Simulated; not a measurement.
# Cost against accuracy in the optics of MnH2S2 (model structure)

Settings are changed, step by step, from a base run on MnH2S2 (model structure). The cell was made here by substitution or stacking, whether or not such a phase is known.

Calculated with an electronic-structure code; DFT, PBE, plane-wave PAW, default files, scalar-relativistic, independent-particle optical response without local fields.

## Step 1: The starting structure

The cell holds 5 atoms: 1 Mn, 2 S and 2 H. Its edges and angles: a = 3.935 Å, b = 3.935 Å, c = 33.477 Å, α = 90.0°, β = 90.0°, γ = 120.0°. All O replaced by S in a single layer of MnH2O2. Vacuum lies along c. The height across the vacuum is the one that the program set for its solve, not the one typed.

## Step 2: Relaxation

Spectra hang on bond lengths, so the cell is first brought to its minimum.

This step: DFT, PBE, plane-wave PAW, default files, scalar-relativistic, relaxation.

input.yaml reads:

```yaml
crystal:
  lattice:
    - [3.93513514, 0.0, 0.0]
    - [-1.96756757, 3.40792699, 0.0]
    - [0.0, 0.0, 19.99616]
  atoms:
    - { symbol: Mn, position: [0.0, 0.0, 0.5], spin: 4.0 }
    - { symbol: S, position: [0.33333333, 0.66666667, 0.43869214] }
    - { symbol: S, position: [0.66666667, 0.33333333, 0.56130786] }
    - { symbol: H, position: [0.33333333, 0.66666667, 0.37901192] }
    - { symbol: H, position: [0.66666667, 0.33333333, 0.62098808] }
  periodic: [true, true, false]
magnetization:
  spin_polarized: true
kpoints:
  mp_grid: { grid: [8, 8, 1] }
scf:
  occupations: { method: fermi_dirac, width: 0.05 }
hamiltonian:
  xc: pbe
  pseudopotentials: { kind: paw }
output:
  forces: true
  stress: true
relax:
  f_tol: 0.02
  max_steps: 50
  cell: {}
```

The run is started by

```
$ dft run input.yaml --threads 4 --pin off --max-ram 8192MiB --backend cpu --events-out ev --progress --plain --runs-dir out
```

Numbers of over 12 decimals in the logs are rounded to 6 here.

Log:

```text
[...]
cell:  # Å, volume = 457.3720 Å³
    - [3.971870, 0.0, 0]
    - [-1.985935, 3.439740, 0]
    - [0, 0, 33.477188]
  atoms:
    - { symbol: Mn, position: [0, 0, 0.298654] }
    - { symbol: S, position: [0.333333, 0.666667, 0.262034] }
    - { symbol: S, position: [0.666667, 0.333333, 0.335273] }
    - { symbol: H, position: [0.333333, 0.666667, 0.221593] }
    - { symbol: H, position: [0.666667, 0.333333, 0.375714] }
[key lines of the parts left out:]
SCF converged after 10 iterations
Magnetization: 4.9999 μB (17.0000 up, 12.0000 down)
Free energy (F): -5735.799242 eV
Fermi energy:    -3.130905 eV
P = ½ c Tr σ = 0.0058 N/m
```

It took 16 s on 4 threads of Intel Xeon 6975P-C (Granite Rapids), shared host; peak memory 1.1 GiB; 53 s of CPU time.

With the open boundary the program solves in a cell lengthened to 33.5 Å along the normal; volumes below are of that cell.

Step by step:

| step | energy less that of the first step (eV) | largest force component (eV/Å) | volume (Å³) |
| --- | --- | --- | --- |
| 1 | 0.0000 | 6.0061 | 448.95 |
| 2 | -0.6611 | 2.4779 | 450.05 |
| 3 | -0.8128 | 0.6090 | 459.19 |
| 4 | -0.8377 | 0.1022 | 456.61 |
| 5 | -0.8381 | 0.0462 | 457.38 |
| 6 | -0.8382 | 0.0013 | 457.37 |
| 7* | -0.8389 | 0.0016 | 457.37 |

Relaxation steps marked * repeat the geometry before them on a plane-wave basis chosen anew for their cell, so energy and pressure can jump there.

The run keeps the 12 symmetry operations that it works with, so distortions that break them were not tested.

| cell as run | before | after | change |
| --- | --- | --- | --- |
| a (Å) | 3.935 | 3.972 | +0.9 % |
| b (Å) | 3.935 | 3.972 | +0.9 % |

The atoms that moved most (Å, along periodic axes as changes of fractional coordinates times the final cell, across vacuum about the mean position):

| atom | dx | dy | dz | length |
| --- | --- | --- | --- | --- |
| H4 | 0.000 | 0.000 | -0.160 | 0.160 |
| H5 | 0.000 | 0.000 | 0.160 | 0.160 |

The relaxation ends with a largest force component of 0.0016 eV/Å.

## Step 3: Spectrum

With the density converged, the vertical transitions are summed over the zone.

This step: DFT, PBE, plane-wave PAW, default files, scalar-relativistic, independent-particle optical response without local fields.

input.yaml reads:

```yaml
crystal:
  lattice:
    - [3.9718697548, 0.0, 0.0]
    - [-1.9859348774, 3.4397401081, 0.0]
    - [0.0, 0.0, 20.16]
  atoms:
    - { symbol: Mn, position: [0.0, 0.0, 0.5], spin: 4.0 }
    - { symbol: S, position: [0.3333333333, 0.6666666667, 0.4391907078] }
    - { symbol: S, position: [0.6666666667, 0.3333333333, 0.5608092922] }
    - { symbol: H, position: [0.3333333333, 0.6666666667, 0.3720353499] }
    - { symbol: H, position: [0.6666666667, 0.3333333333, 0.6279646501] }
magnetization:
  spin_polarized: true
kpoints:
  mp_grid: { grid: [8, 8, 1] }
scf:
  occupations: { method: gaussian, width: 0.02 }
hamiltonian:
  xc: pbe
  pseudopotentials: { kind: paw }
output:
  optics:
    e_range: [0, 20]
    de: 0.05
    sigma: 0.15
    nscf_kmesh: { grid: [12, 12, 1] }
    bands: { spectra_wanted_up_to: 20 }
```

Log:

```text
[...]
Crystal: 5 atoms, lattice volume = 275.430 Å³
Basis set: ecut = 420 eV, 5443 PW (Γ)
Bands: 22, of which v1, the nominal top of the filled ones, is band 15 counted from 1 (14 counted from 0)
[...]
k-points: 10 of 64
[...]
SCF 1 converged in 13 iterations: F = -5735.799289 eV  dr2 = 4.48e-13
[...]
SCF converged after 13 iterations
Magnetization: 5.0000 μB (17.0000 up, 12.0000 down)
[...]
Free energy (F): -5735.799289 eV
[...]
Fermi energy:    -0.642150 eV
[...]
(head of the table of spectra)
# eps_inf(xx yy zz) = 2.297039 2.297039 2.115295
# eps_inf_bands = all
# eps_inf_summed_bands(xx yy zz) = 2.286078 2.286078 2.105121
# eps_inf_completed(xx yy zz) = 2.297039 2.297039 2.115295
# k_sum = mesh_cells
# eps2_relative_error = 0.0005
# eps_inf_relative_error = 0.0040
# f_sum_n_eff(xx yy zz) = 17.644385 17.644385 18.054960 of n_electrons = 29.000000
# f_sum_n_eff_momentum_only(xx yy zz) = 18.737363 18.737363 19.159676
# n_bands = 111
# n_bands_set_by = photon_energy
# valid_up_to_ev = 26.867959
# evaluated_top_ev = 111.850000
# all_electron_strengths = true
# band_completion = completed
# lanczos_steps = 6
# wanted_up_to_ev = 20.000000
# change_inside_cells = 0.0003 (estimated)
```

Run time: 24 s. Hardware: 4 threads; peak memory 1.8 GiB.

Numbers from this step:

- magnetization: 5 μB
- absolute magnetization: 5.000 μB
- site moments: 4.322, 0.02493, 0.02493, 0.009891, 0.009891 μB
- static polarisability along x: 2.081 Å
- onset (0.5 % absorbance, or the direct gap if higher): 2.514 eV
- strongest absorbance peak: 7.648 eV
- peak absorbance: 11.37 %
- least direct gap on the mesh: 1.962 eV
- bands summed: 111
- spectra valid up to: 26.87 eV
- program's estimate of the k-sum error in Im epsilon: 0.05 %
- electrons in the f-sum: 17.64

The absorbance of the free sheet, E ∥ x or y has structure finer than the step of the table below, so its rows give means over 1 eV, whole bins alone (the curve runs from 0 to 20 eV). Peaks (eV: height): 7.7: 11.4, 8.5: 9.61, 10.3: 9.91.

Absorbance of the free sheet, E ∥ x or y against photon energy; means over each step:

photon energy (eV), absorbance of the free sheet, E ∥ x or y (%) and a bar:
```
        1        0.0 
        2        0.1 
        3        2.8 #########
        4        5.3 #################
        5        5.8 ##################
        6        8.6 ###########################
        7        9.0 ############################
        8        9.5 ##############################
        9        9.0 #############################
       10        8.8 ############################
       11        7.6 ########################
       12        6.7 #####################
       13        6.7 #####################
       14        6.4 ####################
       15        4.2 #############
       16        3.5 ###########
       17        3.0 ##########
       18        2.4 ########
       19        1.8 ######
```

## Step 4: Line width, 0.2 eV

The broadening is typed; it stands in for lifetimes and for the finite mesh, and it sets peak heights.

Changes to input.yaml since step 3:

```diff
@@ -24,3 +24,3 @@
     de: 0.05
-    sigma: 0.15
+    sigma: 0.2
     nscf_kmesh: { grid: [12, 12, 1] }
```

Log:

```text
[...]
Crystal: 5 atoms, lattice volume = 275.430 Å³
Basis set: ecut = 420 eV, 5443 PW (Γ)
Bands: 22, of which v1, the nominal top of the filled ones, is band 15 counted from 1 (14 counted from 0)
[...]
k-points: 10 of 64
[...]
SCF 1 converged in 13 iterations: F = -5735.799289 eV  dr2 = 4.48e-13
[...]
SCF converged after 13 iterations
Magnetization: 5.0000 μB (17.0000 up, 12.0000 down)
[...]
Free energy (F): -5735.799289 eV
[...]
Fermi energy:    -0.642150 eV
[...]
(head of the table of spectra)
# eps_inf(xx yy zz) = 2.297532 2.297532 2.115529
# eps_inf_bands = all
# eps_inf_summed_bands(xx yy zz) = 2.286710 2.286710 2.105493
# eps_inf_completed(xx yy zz) = 2.297532 2.297532 2.115529
# k_sum = mesh_cells
# eps2_relative_error = 0.0099
# eps_inf_relative_error = 0.0040
# f_sum_n_eff(xx yy zz) = 17.672723 17.672723 18.082863 of n_electrons = 29.000000
# f_sum_n_eff_momentum_only(xx yy zz) = 18.761271 18.761271 19.179335
# n_bands = 112
# n_bands_set_by = photon_energy
# valid_up_to_ev = 26.877444
# evaluated_top_ev = 112.600000
# all_electron_strengths = true
# band_completion = completed
# lanczos_steps = 6
# wanted_up_to_ev = 20.000000
# change_inside_cells = 0.0003 (estimated)
```

It took 21 s on 4 threads; peak memory 1.8 GiB.

This step gave:

- static polarisability along x: 2.082 Å
- onset (0.5 % absorbance, or the direct gap if higher): 2.474 eV
- strongest absorbance peak: 7.658 eV
- peak absorbance: 10.91 %
- bands summed: 112
- spectra valid up to: 26.88 eV
- program's estimate of the k-sum error in Im epsilon: 0.99 %
- electrons in the f-sum: 17.67

The absorbance of the free sheet has structure finer than the step of the table below, so its rows give means over 1 eV, whole bins alone (the curve runs from 0 to 20 eV). Peaks (eV: height): base run 7.7: 11.4, 8.5: 9.61, 10.3: 9.91; line width, 0.2 eV 7.7: 10.9, 10.3: 9.52.

The runs together. Absorbance of the free sheet against photon energy; means over each step:

| photon energy (eV) | base run (%) | line width, 0.2 eV (%) |
| --- | --- | --- |
| 1 | 0 | 0 |
| 2 | 0.0723 | 0.0925 |
| 3 | 2.80 | 2.81 |
| 4 | 5.32 | 5.27 |
| 5 | 5.82 | 5.84 |
| 6 | 8.60 | 8.60 |
| 7 | 8.99 | 9.04 |
| 8 | 9.47 | 9.43 |
| 9 | 9.00 | 8.99 |
| 10 | 8.83 | 8.80 |
| 11 | 7.63 | 7.68 |
| 12 | 6.73 | 6.70 |
| 13 | 6.66 | 6.66 |
| 14 | 6.39 | 6.37 |
| 15 | 4.22 | 4.24 |
| 16 | 3.48 | 3.49 |
| 17 | 3.04 | 3.04 |
| 18 | 2.39 | 2.39 |
| 19 | 1.78 | 1.79 |

The static polarisability stays at 2.08 Å, the least direct gap stays at 1.96 eV, the onset goes from 2.51 to 2.47 eV and the strongest peak hardly moves (7.648 to 7.658 eV), at about the same cost.

## Step 5: Cutoff, 300 eV

The plane-wave cutoff bounds the basis of the wave functions.

Changes to input.yaml since step 4:

```diff
@@ -20,2 +20,4 @@
   pseudopotentials: { kind: paw }
+basis:
+  ecutwfc: 300
 output:
@@ -24,3 +26,3 @@
     de: 0.05
-    sigma: 0.2
+    sigma: 0.15
     nscf_kmesh: { grid: [12, 12, 1] }
```

Log:

```text
Warning: basis.ecutwfc = 300 eV is below the records' recommended 420 eV, and the density's cutoff is lower with it unless basis.ecutrho_ratio is high enough to keep the records' density cutoff: compare with a run at a higher cutoff
[...]
Crystal: 5 atoms, lattice volume = 275.430 Å³
Basis set: ecut = 300 eV, 3273 PW (Γ)
Bands: 22, of which v1, the nominal top of the filled ones, is band 15 counted from 1 (14 counted from 0)
[...]
k-points: 10 of 64
[...]
SCF 1 converged in 12 iterations: F = -5735.609282 eV  dr2 = 1.17e-13
[...]
SCF converged after 12 iterations
Magnetization: 5.0000 μB (17.0000 up, 12.0000 down)
[...]
Free energy (F): -5735.609282 eV
[...]
Fermi energy:    -0.649596 eV
[...]
(head of the table of spectra)
# eps_inf(xx yy zz) = 2.292291 2.292291 2.112301
# eps_inf_bands = all
# eps_inf_summed_bands(xx yy zz) = 2.281480 2.281480 2.102273
# eps_inf_completed(xx yy zz) = 2.292291 2.292291 2.112301
# k_sum = mesh_cells
# eps2_relative_error = 0.0005
# eps_inf_relative_error = 0.0040
# f_sum_n_eff(xx yy zz) = 17.649398 17.649398 18.058724 of n_electrons = 29.000000
# f_sum_n_eff_momentum_only(xx yy zz) = 18.709121 18.709121 19.129263
# n_bands = 111
# n_bands_set_by = photon_energy
# valid_up_to_ev = 26.905832
# evaluated_top_ev = 111.900000
# all_electron_strengths = true
# band_completion = completed
# lanczos_steps = 5
# wanted_up_to_ev = 20.000000
# change_inside_cells = 0.0003 (estimated)
```

Wall time 17 s (4 threads); peak memory 1.6 GiB; 66 s of CPU time.

Read-outs, printed or worked out from the files:

```
absolute magnetization                                : 5.001 μB
site moments                                          : 4.325, 0.02487, 0.02487, 0.009824, 0.009824 μB
static polarisability along x                         : 2.073 Å
onset (0.5 % absorbance, or the direct gap if higher) : 2.513 eV
strongest absorbance peak                             : 7.653 eV
peak absorbance                                       : 11.38 %
least direct gap on the mesh                          : 1.977 eV
bands summed                                          : 111
spectra valid up to                                   : 26.91 eV
program's estimate of the k-sum error in Im epsilon   : 0.05 %
electrons in the f-sum                                : 17.65
```

The absorbance of the free sheet has structure finer than the step of the table below, so its rows give means over 0.5 eV, whole bins alone (the curve runs from 0 to 20 eV). Peaks (eV: height): base run 7.65: 11.4, 8.50: 9.61, 10.30: 9.91; cutoff, 300 eV 4.00: 6.07, 7.65: 11.4, 8.50: 9.58, 10.30: 9.90.

The runs together. Table of absorbance of the free sheet by photon energy; means over each step:

| photon energy (eV) | base run (%) | cutoff, 300 eV (%) |
| --- | --- | --- |
| 1.5 | 3.2e-5 | 2.1e-5 |
| 2.0 | 0.0393 | 0.0361 |
| 2.5 | 0.806 | 0.799 |
| 3.0 | 3.34 | 3.29 |
| 3.5 | 3.82 | 3.82 |
| 4.0 | 5.69 | 5.74 |
| 4.5 | 5.18 | 5.20 |
| 5.0 | 5.40 | 5.38 |
| 5.5 | 7.54 | 7.32 |
| 6.0 | 8.69 | 8.57 |
| 6.5 | 9.24 | 9.27 |
| 7.0 | 8.86 | 8.91 |
| 7.5 | 10.1 | 10.1 |
| 8.0 | 9.08 | 9.12 |
| 8.5 | 9.04 | 9.03 |
| 9.0 | 9.13 | 9.15 |
| 9.5 | 8.33 | 8.31 |
| 10.0 | 8.77 | 8.74 |
| 10.5 | 8.97 | 8.97 |
| 11.0 | 7.75 | 7.76 |
| 11.5 | 6.72 | 6.71 |
| 12.0 | 6.50 | 6.48 |
| 12.5 | 6.81 | 6.80 |
| 13.0 | 6.46 | 6.43 |
| 13.5 | 6.94 | 6.92 |
| 14.0 | 6.32 | 6.30 |
| 14.5 | 5.58 | 5.59 |
| 15.0 | 4.05 | 4.05 |
| 15.5 | 3.67 | 3.67 |
| 16.0 | 3.43 | 3.42 |
| 16.5 | 3.53 | 3.51 |
| 17.0 | 2.98 | 3.01 |
| 17.5 | 2.68 | 2.69 |
| 18.0 | 2.23 | 2.24 |
| 18.5 | 2.22 | 2.23 |
| 19.0 | 1.76 | 1.78 |
| 19.5 | 1.50 | 1.51 |

The static polarisability goes from 2.08 to 2.07 Å, the least direct gap goes from 1.96 to 1.98 eV, the onset stays at 2.51 eV and the strongest peak stays at 7.65 eV, in 72 % of the base run's time.

## Step 6: Runs side by side

Times are for 4 threads of Intel Xeon 6975P-C (Granite Rapids), shared host. The series side by side:

| no. | run | onset (0.5 % absorbance, or the direct gap if higher) (eV) | static polarisability along x (Å) | least direct gap on the mesh (eV) | strongest absorbance peak (eV) | time | memory (GiB) |
| --- | --- | --- | --- | --- | --- | --- | --- |
| 1 | spectrum | 2.514 | 2.081 | 1.962 | 7.648 | 24 s | 1.8 |
| 2 | line width, 0.2 eV | 2.474 | 2.082 | 1.962 | 7.658 | 21 s | 1.8 |
| 3 | cutoff, 300 eV | 2.513 | 2.073 | 1.977 | 7.653 | 17 s | 1.6 |

## Step 7: Results

| Quantity | Value |
| --- | --- |
| static polarisability along x | 2.08 Å |
| onset (0.5 % absorbance, or the direct gap if higher) | 2.51 eV |
| strongest absorbance peak | 7.65 eV |
| peak absorbance | 11.4 % |

What this shows: The static polarisability changes by under 1 % in “cutoff, 300 eV” and “line width, 0.2 eV”. The absorbance passes 0.5 % only at 2.51 eV, 0.55 eV above the least direct gap: the lowest transitions are weak or forbidden for this polarisation, or few states take part. Across the runs of step 6 the onset (0.5 % absorbance, or the direct gap if higher) runs from 2.474 eV (line width, 0.2 eV) to 2.514 eV (spectrum). Excitons and phonon-assisted transitions are missing, and so are local fields; PBE gaps are as a rule too small, which pulls the onset down and the polarisability up. In the base run ε includes the program's bounded estimate of what the bands above those summed add. The magnetic state comes from one start and need not be the lowest. In the base run the cell is 20.2 Å high, and the in-plane polarisability is (ε − 1) times that height over 4π; a run in another cell uses its own height.

[Logs are printed without paths, hosts, clocks, repeated set-up lines and the standing remarks that a program may print on its own settings, such as how far it seeks lower states.]

[Hosts, paths, dates, database ids (printed as entryN), source tags and the programs' standing remarks are cut or masked in the printed files.]
